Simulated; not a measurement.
# Quasiparticle gap of LaCuSeO (P4/nmm)

How far does one-shot GW move the r2SCAN gap of LaCuSeO (P4/nmm)?

Program: an electronic-structure code. Level of theory: r2SCAN, then G0W0 on it, plane waves, PAW. Results are calculated unless marked as measured.

**The experiments to reproduce.**

- Gap 2.82 eV: experimental gap quoted from literature; bulk crystal (quoted in “Optimizing accuracy and efficacy in data-driven materials discovery for the solar production of hydrogen”, 2021, arxiv:2102.01154).

Most raw output is cut from this account.

In doubt: one-shot GW on d or f shells is unsure (step 3), so the values of those runs are not to be relied on.

## (1) The structure

The structure is tetragonal, space group P4/nmm (No. 129). Conventional cell: a = 4.067 Å, b = 4.067 Å, c = 8.797 Å, α = 90.00°, β = 90.00°, γ = 90.00°. La has 4 O at 2.38 Å and 4 Se at 3.33 Å nearest. Nearest to Cu lie 4 Se at 2.52 Å. Se has 4 Cu at 2.52 Å and 4 La at 3.33 Å nearest. Nearest to O lie 4 La at 2.38 Å. Farther neighbours and most contacts between anions are not listed.

The cell and positions come from the Crystallography Open Database and are kept as given unless a step says otherwise. Spin-orbit coupling is left out unless a step names it.

## (2) Bands along the symmetry lines

The cheap functional maps the bands first; the places of the edges decide which points the dearer methods must see.

This step: DFT, r2SCAN, plane waves, PAW; PAW set soft_1.

File input.yaml:

```yaml
crystal:
  lattice:
    - [4.06712, 0.0, 0.0]
    - [0.0, 4.06712, 0.0]
    - [0.0, 0.0, 8.7975]
  atoms:
    - { symbol: La, position: [0.5, 0.0, 0.1398] }
    - { symbol: La, position: [0.0, 0.5, 0.8602] }
    - { symbol: Cu, position: [0.5, 0.5, 0.5] }
    - { symbol: Cu, position: [0.0, 0.0, 0.5] }
    - { symbol: Se, position: [0.5, 0.0, 0.6698] }
    - { symbol: Se, position: [0.0, 0.5, 0.3302] }
    - { symbol: O, position: [0.5, 0.5, 0.0] }
    - { symbol: O, position: [0.0, 0.0, 0.0] }
kpoints:
  mp_grid: { grid: [6, 6, 4] }
  band_path:
    path:
      - [[0.0, 0.0, 0.0], [0.0, 0.5, 0.0], [0.5, 0.5, 0.0], [0.0, 0.0, 0.0], [0.0, 0.0, 0.5], [0.0, 0.5, 0.5], [0.5, 0.5, 0.5], [0.0, 0.0, 0.5]]
      - [[0.0, 0.5, 0.0], [0.0, 0.5, 0.5]]
      - [[0.5, 0.5, 0.0], [0.5, 0.5, 0.5]]
    npoints: 10
hamiltonian:
  xc: r2scan
  pseudopotentials: { kind: paw, paw: { folder: soft_1 } }
scf:
  occupations: { method: fermi_dirac, width: 0.02 }
  n_extra_bands: 6
output:
  eigenvalues: true
  forces: true
  stress: true
  write_density: true
  write_potential: true
  elf: true
  volumetric_format: npy
```

Run with:

```
$ dft run input.yaml --threads 2 --pin off --max-ram 92160MiB --backend cuda --events-out ev --progress --plain --runs-dir out --devices 1 --max-vram 13GiB
```

Run time: 46 s. Hardware: 1 × NVIDIA H100 80GB HBM3 (shared by 6 runs) with 2 threads of AMD EPYC 7R13 (Zen 3), shared host; peak memory 1.3 GiB.

Numbers from this step:

```yaml
pressure: -0.4563 GPa
filled_bands: 52
gap: 1.889 eV
valence_top_at: Γ
conduction_bottom_at: Γ
least_direct_gap: 1.889 eV
```

The gap is direct, at Γ.

Electronic bands along the path, in eV, zero at the top of the highest nominally filled band:

```tsv
point	band 49	band 50	band 51	band 52	band 53	band 54	band 55	band 56
Γ	-1.30	-0.53	0.00	0.00	1.89	2.04	2.44	2.55
halfway	-1.04	-0.74	-0.66	-0.22	2.44	2.45	2.99	3.24
X	-0.84	-0.84	-0.69	-0.69	2.43	2.43	2.78	2.78
halfway	-1.38	-1.38	-0.88	-0.88	2.44	2.44	3.23	3.23
M	-1.83	-1.83	-1.16	-1.16	2.69	2.69	3.11	3.11
halfway	-1.15	-1.06	-0.89	-0.66	2.63	2.65	3.11	3.27
Γ	-1.30	-0.53	0.00	0.00	1.89	2.04	2.44	2.55
halfway	-1.30	-0.75	-0.05	-0.05	1.93	2.29	2.47	2.49
Z	-1.30	-0.96	-0.10	-0.10	1.98	2.36	2.52	2.57
halfway	-0.97	-0.68	-0.59	-0.33	2.44	2.51	2.83	3.11
R	-0.76	-0.76	-0.65	-0.65	2.47	2.47	2.83	2.83
halfway	-1.43	-1.43	-0.91	-0.91	2.75	2.75	3.28	3.28
A	-1.83	-1.83	-1.17	-1.17	2.91	2.91	3.26	3.26
halfway	-1.14	-1.08	-0.88	-0.54	2.54	2.65	3.17	3.29
Z	-1.30	-0.96	-0.10	-0.10	1.98	2.36	2.52	2.57
jump to X	-0.84	-0.84	-0.69	-0.69	2.43	2.43	2.78	2.78
halfway	-0.80	-0.80	-0.67	-0.67	2.44	2.44	2.80	2.80
R	-0.76	-0.76	-0.65	-0.65	2.47	2.47	2.83	2.83
jump to M	-1.83	-1.83	-1.16	-1.16	2.69	2.69	3.11	3.11
halfway	-1.83	-1.83	-1.17	-1.17	2.79	2.79	3.16	3.16
A	-1.83	-1.83	-1.17	-1.17	2.91	2.91	3.26	3.26
```

ELF in the ac plane at fractional y = 0.000, with atoms of La and Cu and Se and O within 0.2 Å of it. It is the smooth field of the valence electrons, not physical close to the nuclei.

Ten even steps from '0' (0.02) to '9' (0.85), each cell a mean:
```
68972000004898
99851000003689
65310011000246
11002356531001
00136899985200
01479999998620
02689854789841
12688610379842
11478732588621
11147877886311
22114777763112
84112345431125
53111111111113
11111100011111
11111000001111
11110000000111
10000122210000
00004688862000
00048998997200
00169832599400
42159710388413
87338965796257
89734899973489
47961367522796
```
Columns run along a (4.1 Å), rows up along c (8.8 Å). Atoms in or near the plane, at fractional coordinates: La at (0.50, 0.14), Cu at (0.00, 0.50), Se at (0.50, 0.67), O at (0.00, 0.00).

Valence density in the ac plane at fractional y = 0.000, with atoms of La and Cu and Se and O within 0.2 Å of it. It is the smooth field of the valence electrons, not physical close to the nuclei.

Ten steps, logarithmic in the rise over the least value, from '_' (0 e/Å³) to '@' (60 e/Å³), each cell a mean:
```
++==::..______________..--==
::::..__________________..::
____________________________
____________________________
____________________________
________......::....________
________..::++**==::..______
______..::==%%@@##--..______
______....--**##++::..______
::....__....::--::....__....
**++::..____......____..--++
@@%%--..______________..++%%
%%**--..______________..==##
==--..__________________::--
____________________________
____________________________
____________________________
____________......__________
________..::::::::::..______
______..::::::::::::..______
______..::::::::::::....____
........::::::::::::........
==--........::::::......::--
++==::..____....______..--++
```
Columns run along a (4.1 Å), rows up along c (8.8 Å). Atoms in or near the plane, at fractional coordinates: La at (0.50, 0.14), Cu at (0.00, 0.50), Se at (0.50, 0.67), O at (0.00, 0.00).

## (3) G0W0 on the 4×4×2 mesh

G0W0 replaces the xc potential by the self-energy, built once from these orbitals. Only a window of levels is corrected, while the sums run over the empty bands that the input names. This step takes PAW set soft_1 files.

This step: G0W0 on r2SCAN, plane waves, PAW; PAW set soft_1.

input.yaml, the sections that differ from step 2:

```yaml
kpoints:
  mp_grid: { grid: [4, 4, 2] }
scf:
  occupations: { method: fixed }
gw:
  n_empty_bands: 934
  ecut_chi: 200.0
  qp_bands: [v2, c2]
  qp_kpoints: band_edges
  screening: { model: contour_deformation }
# crystal, hamiltonian: as in step 2
# output: removed
```

The job ended after 2.9 min (1 × NVIDIA H100 80GB HBM3 (shared by 6 runs) with 2 threads; peak memory 3.9 GiB; 4.9 min of CPU time).

This step gave:

| Item | Value |
| --- | --- |
| bands summed | 986 |
| RPA ε∞ on this mesh (eigenvalues) | 5.999, 7.576, 7.576 |
| plane waves in the screening matrix | 945 |
| q-points in the mesh | 32 |
| G0W0 gap on the mesh | 2.360 eV |
| k of the valence top | 0, 0, 0 |
| k of the conduction bottom | 0, 0, 0 |
| starting gap on the mesh | 1.890 eV |
| Z at the valence top | 0.7334 |
| Z at the conduction bottom | 0.7997 |
| least direct G0W0 gap on the computed points | 2.360 eV |

The gap on the mesh goes from 1.89 eV to 2.36 eV, a correction of +0.47 eV, though a band edge has moved to another state.

Limits: finite bands, cutoff and mesh; f levels unsure; d shell near the gap, gap tends to lie low; no spin-orbit coupling; coarse k mesh. v1 is the top filled band, c1 the lowest empty one. Levels before and after the correction, in eV, zero at the valence-band top of each column:

```tsv
	conduction bottom	valence top
Kohn-Sham	1.89	0.00
G0W0	2.36	0.00
```

```tsv
	level	occupation	energy (eV)
Kohn-Sham	Γ v2-v1	2	0.000
Kohn-Sham	Γ c1	0	1.890
Kohn-Sham	Γ c2	0	2.039
G0W0	Γ v2-v1	2	0.000
G0W0	Γ c1	0	2.981
G0W0	Γ c2	0	2.360
```

The parts of the quasiparticle energy at the two band edges (eV; QP = start + Σx + Σc − Vxc):

```tsv
run	edge	start	Σx	Σc	Vxc	Z	QP
G0W0	valence top	11.61	-32.42	4.50	-27.70	0.73	11.39
G0W0	conduction bottom	13.65	-9.05	-4.32	-13.47	0.80	13.75
```

 Where G0W0 reorders the edges (G0W0), the two states listed lie further apart at the start than the starting gap.

## (4) Spin-orbit coupling

The many-body steps leave out spin-orbit coupling, so its effect is taken from a two-component run, with twice the bands.

This step: DFT, r2SCAN with spin-orbit coupling, plane waves, PAW; PAW set soft_1.

Edit input.yaml of step 3 so:

```diff
@@ -15,13 +15,24 @@
 kpoints:
-  mp_grid: { grid: [4, 4, 2] }
+  mp_grid: { grid: [6, 6, 4] }
+  band_path:
+    path:
+      - [0.0, 0.0, 0.0]
+      - [0.0, 0.5, 0.0]
+      - [0.5, 0.5, 0.0]
+      - [0.0, 0.0, 0.5]
+      - [0.0, 0.5, 0.5]
+      - [0.5, 0.5, 0.5]
+    npoints: 1
 hamiltonian:
   xc: r2scan
-  pseudopotentials: { kind: paw, paw: { folder: soft_1 } }
+  pseudopotentials: { kind: paw_fr, paw: { folder: soft_1 } }
 scf:
   occupations: { method: fixed }
-gw:
-  n_empty_bands: 934
-  ecut_chi: 200.0
-  qp_bands: [v2, c2]
-  qp_kpoints: band_edges
-  screening: { model: contour_deformation }
+  n_extra_bands: 12
+magnetization:
+  noncollinear: true
+  spin_orbit: true
+output:
+  eigenvalues: true
+  forces: true
+  stress: true
```

Wall time 19 s (1 × NVIDIA H100 80GB HBM3 (shared by 6 runs) with 2 threads); peak memory 1.4 GiB; 15 s of CPU time.

This step gave:

```yaml
pressure: -0.4567 GPa
gap: 1.835 eV
valence_top_at: Γ
conduction_bottom_at: Γ
least_direct_gap: 1.835 eV
```

The gap stands −0.05 eV against r2SCAN.

With spin-orbit coupling the r2SCAN gap goes from 1.889 eV to 1.835 eV, a change of −0.053 eV, read at the same corners and edge points and on the mesh. G0W0 puts an edge on another state, which the coupling shifts by another amount, so no sum is formed.

## (5) Summary of results

- r2SCAN gap: 1.89 eV, direct
- G0W0 gap on the mesh: 2.36 eV, from k = Γ to k = Γ
- GW settings: 4×4×2 mesh, 934 empty bands, screening to 200 eV, PAW set soft_1 files
- known limits: not at the basis limit; f levels unsure; d shell near the gap, gap tends to lie low; no spin-orbit coupling; coarse k mesh

**Reading.** The correction moves the gap on the mesh from 1.89 eV to 2.36 eV (+0.47 eV). The two states that bound the G0W0 gap shift by −0.22 and +0.10 eV on the run's own scale. G0W0 reorders the edges: its gap runs from Γ to Γ, states that lie 2.04 eV apart in r2SCAN. Like for like they move by +0.32 eV; the correction varies over the zone, so a rigid shift is only rough here. Z is 0.73 and 0.80 at the edges, as usual for well-defined quasiparticles. The GW step took 2.9 min, about 3.8 times the 46 s of the r2SCAN step. Bands and cutoff are finite, so the gap is not at the basis limit. The miss can reach some tenths of an eV and take either sign; the mesh is an error of its own. Against experiment, by G0W0@r2SCAN: the gap of 2.36 eV lies −0.46 eV from the measured 2.82 eV (kind not stated, quoted 2021). The calculation has static nuclei and no excitons; a measured gap holds zero-point and thermal motion, which mostly lowers it. The 4×4×2 mesh is coarse for this cell (its supercell is 16 Å along the shortest edge). The RPA ε∞ on it, from the r2SCAN start, is 6.00 and 7.58; such meshes misread the long-range screening, most where the gap is narrow. Empty 4f levels lie among the conduction bands. Their place in the start is unsure; it enters the screening, and the edge itself where they lie low. A d shell, filled or nearly so, lies near the gap. One-shot GW converges very slowly in bands there, not always from below, and on a semilocal start the gap tends to come out low; starts rich in exact exchange can overshoot instead. The many-body steps are scalar-relativistic: spin-orbit coupling is not in them.

[Paths, hosts, dates, memory and timing lines, banners, echoed tables and standing remarks are left out of the program output.]

[Logs are printed without paths, hosts, clocks, repeated set-up lines and the standing remarks that a program may print on its own settings, such as how far it seeks lower states.]

[Runs of the session that timed out or met a known fault of the program may be left out.]

[Cells called generated may have been cut or substituted from an entry of the Crystallography Open Database or the Materials Project.]

[Hosts, paths, dates, database ids (printed as entryN), source tags and the programs' standing remarks are cut or masked in the printed files.]
